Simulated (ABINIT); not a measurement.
# CsI (Pm-3m): G0W0 in ABINIT against the exchange cutoff, part 2 of 2

How does the gap of CsI (Pm-3m) converge in the exchange cutoff?

ABINIT 10.8.3; PBE and many-body steps on it, plane waves. Known limits of the many-body steps: not at the basis limit; no spin-orbit coupling.

So far. Step 2 (Screening, 4×4×4 mesh, 118 bands, screening to 130.6 eV): Local fields lower ε∞ by 18 %.

## Step 5: 12.4 Ha

Level of this step: G0W0 on PBE, plane waves, norm-conserving pseudopotentials (ABINIT).

The self-energy is evaluated for the states that the input lists, and the levels follow from it, in one-shot runs by the linearised quasiparticle equation.

run.abi

```
acell 3*1.0 Angstrom
rprim 
  4.566700000000 0.000000000000 0.000000000000
  0.000000000000 4.566700000000 0.000000000000
  0.000000000000 0.000000000000 4.566700000000
ntypat 2
znucl 55 53
natom 2
typat 1 2
xred 
  0.000000000000 0.000000000000 0.000000000000
  0.500000000000 0.500000000000 0.500000000000
pp_dirpath "pseudos"
pseudos "Cs.upf, I.upf"
ecut 31
ngkpt 4 4 4
nshiftk 1
shiftk 0 0 0
kptopt 1
chksymbreak 0
istwfk *1
occopt 1
irdwfk 1
optdriver 4
nband 118
gwcalctyp 0
ecutsigx 12.4
symsigma 1
nkptgw 2
kptgw 
  0.5000000000 0.5000000000 0.0000000000
  0.0000000000 0.0000000000 0.0000000000
bdgw 
  6 10
  6 11
ecuteps 4.8
irdscr 1
ppmodel 1
indata_prefix "in"
outdata_prefix "out"
tmpdata_prefix "tmp"
```

The run is started by

```console
OMP_NUM_THREADS=1 mpirun -n 4 abinit run.abi > log
```

The program printed:

```text
.Version 10.8.3 of ABINIT. v10.8.2 released Aug 2026.

 Symmetries : space group Pm -3 m (#221); Bravais cP (primitive cubic)
[... echo of the input left out ...]
== DATASET  1 ==================================================================
-   mpi_nproc: 4, omp_nthreads: 1 (-1 if OMP is not activated)

--- !DatasetInfo
iteration_state: {dtset: 1, }
dimensions: {natom: 2, nkpt: 10, mband: 118, nsppol: 1, nspinor: 1, nspden: 1, mpw: 5400, }
cutoff_energies: {ecut:  31.0, pawecutdg:  -1.0, }
[...]
Band     E0 <VxcDFT>   SigX SigC(E0)      Z dSigC/dE  Sig(E)    E-E0       E
[...]
10   5.570  -6.929  -3.251  -2.999   0.841  -0.190  -6.358   0.571   6.141
       11   5.570  -6.929  -3.251  -2.999   0.841  -0.190  -6.358   0.571   6.141

== END DATASET(S) ==============================================================
================================================================================

 -outvars: echo values of variables after computation  --------
           etotal      0.0000000000E+00
            nband         118
             nkpt          10
          spgroup         221
 [... the other variables as echoed above ...]

 Calculation completed.
```

The job ended after 23 s (4 MPI ranks of Intel Xeon Platinum 8488C (Sapphire Rapids), shared host; peak memory 1.4 GiB).

This step gave:

```yaml
g0w0_gap_on_the_points_computed: 5.596 eV
starting_gap_on_the_mesh: 3.883 eV
k_of_the_valence_top: 0.5, 0.5, 0
k_of_the_conduction_bottom: 0, 0, 0
least_direct_g0w0_gap_on_the_computed_points: 5.694 eV
```

The gap on the mesh goes from 3.88 eV to 5.60 eV, a correction of +1.71 eV.

## Step 6: 21.7 Ha

Changes to run.abi since step 5:

```diff
@@ -26,3 +26,3 @@
 gwcalctyp 0
-ecutsigx 12.4
+ecutsigx 21.7
 symsigma 1
```

The program printed:

```text
.Version 10.8.3 of ABINIT. v10.8.2 released Aug 2026.

 Symmetries : space group Pm -3 m (#221); Bravais cP (primitive cubic)
[... echo of the input left out ...]
== DATASET  1 ==================================================================
-   mpi_nproc: 4, omp_nthreads: 1 (-1 if OMP is not activated)

--- !DatasetInfo
iteration_state: {dtset: 1, }
dimensions: {natom: 2, nkpt: 10, mband: 118, nsppol: 1, nspinor: 1, nspden: 1, mpw: 5400, }
cutoff_energies: {ecut:  31.0, pawecutdg:  -1.0, }
[...]
Band     E0 <VxcDFT>   SigX SigC(E0)      Z dSigC/dE  Sig(E)    E-E0       E
[...]
10   5.570  -6.929  -3.251  -2.999   0.841  -0.190  -6.358   0.571   6.141
       11   5.570  -6.929  -3.251  -2.999   0.841  -0.190  -6.358   0.571   6.141

== END DATASET(S) ==============================================================
================================================================================

 -outvars: echo values of variables after computation  --------
           etotal      0.0000000000E+00
            nband         118
             nkpt          10
          spgroup         221
 [... the other variables as echoed above ...]

 Calculation completed.
```

Elapsed: 23 s, on 4 MPI ranks; peak memory 1.4 GiB.

This step gave:

```yaml
g0w0_gap_on_the_points_computed: 5.596 eV
starting_gap_on_the_mesh: 3.883 eV
k_of_the_valence_top: 0.5, 0.5, 0
k_of_the_conduction_bottom: 0, 0, 0
least_direct_g0w0_gap_on_the_computed_points: 5.694 eV
```

Against the run before, the gap moves by +0.000 eV.

## Step 7: 31 Ha

Changes to run.abi since step 6:

```diff
@@ -26,3 +26,3 @@
 gwcalctyp 0
-ecutsigx 21.7
+ecutsigx 31
 symsigma 1
```

The program printed:

```text
.Version 10.8.3 of ABINIT. v10.8.2 released Aug 2026.

 Symmetries : space group Pm -3 m (#221); Bravais cP (primitive cubic)
[... echo of the input left out ...]
== DATASET  1 ==================================================================
-   mpi_nproc: 4, omp_nthreads: 1 (-1 if OMP is not activated)

--- !DatasetInfo
iteration_state: {dtset: 1, }
dimensions: {natom: 2, nkpt: 10, mband: 118, nsppol: 1, nspinor: 1, nspden: 1, mpw: 5400, }
cutoff_energies: {ecut:  31.0, pawecutdg:  -1.0, }
[...]
Band     E0 <VxcDFT>   SigX SigC(E0)      Z dSigC/dE  Sig(E)    E-E0       E
[...]
10   5.570  -6.929  -3.251  -2.999   0.841  -0.190  -6.358   0.571   6.141
       11   5.570  -6.929  -3.251  -2.999   0.841  -0.190  -6.358   0.571   6.141

== END DATASET(S) ==============================================================
================================================================================

 -outvars: echo values of variables after computation  --------
           etotal      0.0000000000E+00
            nband         118
             nkpt          10
          spgroup         221
 [... the other variables as echoed above ...]

 Calculation completed.
```

Run time: 23 s. Hardware: 4 MPI ranks; peak memory 1.4 GiB; 92 s of CPU time.

This step gave:

```
G0W0 gap on the points computed              : 5.596 eV
starting gap on the mesh                     : 3.883 eV
k of the valence top                         : 0.5, 0.5, 0
k of the conduction bottom                   : 0, 0, 0
least direct G0W0 gap on the computed points : 5.694 eV
```

Against the run before, the gap moves by +0.000 eV.

## Step 8: Side by side

Times are wall times on 4 MPI ranks of Intel Xeon Platinum 8488C (Sapphire Rapids), shared host, good to a factor of about two. A run's time includes the screening step that it read.

| run | mesh | bands | screening cutoff (eV) | DFT gap (eV) | gap on the mesh (eV) | direct (eV) | ε∞ used | time |
| --- | --- | --- | --- | --- | --- | --- | --- | --- |
| 3.1 Ha | 4×4×4 | 118 | 130.6 | 3.883 | 5.566 | 5.656 | 3.12 | 46 s |
| 6.2 Ha | 4×4×4 | 118 | 130.6 | 3.883 | 5.602 | 5.699 | 3.12 | 60 s |
| 12.4 Ha | 4×4×4 | 118 | 130.6 | 3.883 | 5.596 | 5.694 | 3.12 | 61 s |
| 21.7 Ha | 4×4×4 | 118 | 130.6 | 3.883 | 5.596 | 5.694 | 3.12 | 61 s |
| 31 Ha | 4×4×4 | 118 | 130.6 | 3.883 | 5.596 | 5.694 | 3.12 | 61 s |

## Step 9: Results

```
3.1 Ha       : 5.566 eV
6.2 Ha       : 5.602 eV
12.4 Ha      : 5.596 eV
21.7 Ha      : 5.596 eV
31 Ha        : 5.596 eV
known limits : not at the basis limit; no spin-orbit coupling
```

In words: The setting moved: exchange cutoff. From 3.1 Ha to 31 Ha the gap moves by +0.03 eV. It holds to 0.03 eV from 3.1 Ha on. Bands and screening cutoff are coupled, so a series along one setting does not show full convergence. Below the screening cutoff the correlation part is cut too. Bands and cutoff are finite, so the gap is not at the basis limit. The miss can reach some tenths of an eV and take either sign; the mesh is an error of its own. In the G0W0 runs levels were corrected at 2 k points alone, so a gap called «on the mesh» is the least over those, and an edge elsewhere would be missed. The many-body steps are scalar-relativistic: spin-orbit coupling is not in them.

[Paths, hosts, dates, memory and timing lines, banners, echoed tables and standing remarks are left out of the program output.]

[Logs are printed without paths, hosts, clocks, repeated set-up lines and the standing remarks that a program may print on its own settings, such as how far it seeks lower states.]

[Runs of the session that timed out or met a known fault of the program may be left out.]

[Hosts, paths, dates, database ids (printed as entryN), source tags and the programs' standing remarks are cut or masked in the printed files.]

[G0W0 gaps are taken among the corrected bands and points alone; a level outside them can change the order at an edge.]

[Where the unnamed code stands beside ABINIT at settings called matched, ABINIT's density can come from a denser mesh and the files from another edition; pairs whose starting gaps differed by over 0.03 eV were left out, so agreement reads better than it is.]
